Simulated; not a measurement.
# A convergence test on LiBr (Fm-3m): k mesh of the hybrid

Aim: see how gap, energy and time of LiBr (Fm-3m) follow the k mesh of the hybrid.

Calculated with an electronic-structure code; DFT, HSE06, plane waves, PAW; PAW set soft_1.

Most raw output is cut from this account.

## Step 1: The structure

The structure is cubic, space group Fm-3m (No. 225). The conventional cell has a = 5.501 Å, b = 5.501 Å, c = 5.501 Å, α = 90.00°, β = 90.00°, γ = 90.00°. Nearest to Li lie 6 Br at 2.75 Å. Br has 6 Li at 2.75 Å nearest. Farther neighbours and most contacts between anions are not listed.

As a file:

```cif
data_structure
_symmetry_space_group_name_H-M 'Fm-3m'
_symmetry_Int_Tables_number 225
_cell_length_a 5.5013
_cell_length_b 5.5013
_cell_length_c 5.5013
_cell_angle_alpha 90.000
_cell_angle_beta 90.000
_cell_angle_gamma 90.000
_cell_volume 166.49
loop_
_atom_site_label
_atom_site_type_symbol
_atom_site_symmetry_multiplicity
_atom_site_Wyckoff_symbol
_atom_site_fract_x
_atom_site_fract_y
_atom_site_fract_z
_atom_site_occupancy
Li1 Li 4 a 0.00000 0.00000 0.00000 1
Br1 Br 4 b 0.50000 0.00000 0.00000 1
```

The cell and positions come from the Crystallography Open Database and are kept as given unless a step says otherwise.

## Step 2: k mesh of the hybrid: 2×2×2

The input, input.yaml:

```yaml
crystal:
  lattice:
    - [0.0, 2.75065, 2.75065]
    - [2.75065, 0.0, 2.75065]
    - [2.75065, 2.75065, 0.0]
  atoms:
    - { symbol: Li, position: [0.0, 0.0, 0.0] }
    - { symbol: Br, position: [0.5, 0.5, 0.5] }
kpoints:
  mp_grid: { grid: [2, 2, 2] }
  band_path:
    path:
      - [0.0, 0.0, 0.0]
      - [0.5, 0.0, 0.5]
      - [0.625, 0.25, 0.625]
      - [0.375, 0.375, 0.75]
      - [0.5, 0.5, 0.5]
      - [0.5, 0.25, 0.75]
      - [0.075, 0.075, 0.15]
    npoints: 1
hamiltonian:
  xc: hse06
  pseudopotentials: { kind: paw, paw: { folder: soft_1 } }
scf:
  occupations: { method: fixed }
  n_extra_bands: 4
output:
  eigenvalues: true
```

Launch:

```console
$ dft run input.yaml --threads 24 --pin off --max-ram 82944MiB --backend cuda --events-out ev --progress --plain --runs-dir out --devices 1 --max-vram 78GiB
```

It took 2.3 s on 1 × NVIDIA GB200 (shared by 2 runs) with 24 threads of Arm Neoverse V2, shared host; peak memory 1 GiB.

Numbers from this step:

* gap: 6.208 eV
* valence top at: k = (0.075, 0.075, 0.150)
* conduction bottom at: Γ
* least direct gap: 6.214 eV
* exact-exchange fraction: 0.25

The gap is indirect, with the least direct gap 0.006 eV higher.

## Step 3: k mesh of the hybrid: 4×4×4

input.yaml: that of step 2 with these lines changed.

```diff
@@ -9,3 +9,3 @@
 kpoints:
-  mp_grid: { grid: [2, 2, 2] }
+  mp_grid: { grid: [4, 4, 4] }
   band_path:
```

It took 2.7 s on 1 × NVIDIA GB200 (shared by 2 runs) with 24 threads; peak memory 1.1 GiB; 7.1 s of CPU time.

This step gave:

```
gap                  : 6.152 eV
valence top at       : k = (0.075, 0.075, 0.150)
conduction bottom at : Γ
least direct gap     : 6.156 eV
```

The gap is 6.152 eV, −0.056 eV from the run before at this level.

## Step 4: k mesh of the hybrid: 6×6×6

input.yaml: that of step 3 with these lines changed.

```diff
@@ -9,3 +9,3 @@
 kpoints:
-  mp_grid: { grid: [4, 4, 4] }
+  mp_grid: { grid: [6, 6, 6] }
   band_path:
```

It took 3.1 s on 1 × NVIDIA GB200 (shared by 2 runs) with 24 threads; peak memory 1.2 GiB.

This step gave:

```
gap                  : 6.148 eV
valence top at       : k = (0.075, 0.075, 0.150)
conduction bottom at : Γ
least direct gap     : 6.152 eV
```

The gap is 6.148 eV, −0.004 eV from the run before at this level.

## Step 5: The series

Differences are against the last row; a negative gap means that bands overlap, and a run with a band path holds that path's time. Times are wall times on 1 × NVIDIA GB200 (shared by 2 runs) with 24 threads of Arm Neoverse V2, shared host, good to a factor of about two.

```tsv
k mesh of the hybrid	gap (eV)	direct gap (eV)	gap error (eV)	energy error (meV/atom)	irreducible k	time
2×2×2	6.208	6.214	+0.060	+305.6	3	2.3 s
4×4×4	6.152	6.156	+0.004	+4.3	8	2.7 s
6×6×6	6.148	6.152	+0.000	+0.0	16	3.1 s
```

## Step 6: Results

- 2×2×2: 6.208 eV
- 4×4×4: 6.152 eV
- 6×6×6: 6.148 eV

What this shows: The gap holds to 0.02 eV from 4×4×4 on. At 2×2×2 the gap is off by +0.060 eV and the energy by +306 meV/atom. The gap is read over the mesh and added points near the edges, so meshes differ mainly through the density and, for a hybrid, the exchange operator.

[Paths, hosts, dates, memory and timing lines, banners, echoed tables and standing remarks are left out of the program output.]

[Logs are printed without paths, hosts, clocks, repeated set-up lines and the standing remarks that a program may print on its own settings, such as how far it seeks lower states.]

[Runs of the session that timed out or met a known fault of the program may be left out.]

[Cells called generated may have been cut or substituted from an entry of the Crystallography Open Database or the Materials Project.]

[Hosts, paths, dates, database ids (printed as entryN), source tags and the programs' standing remarks are cut or masked in the printed files.]
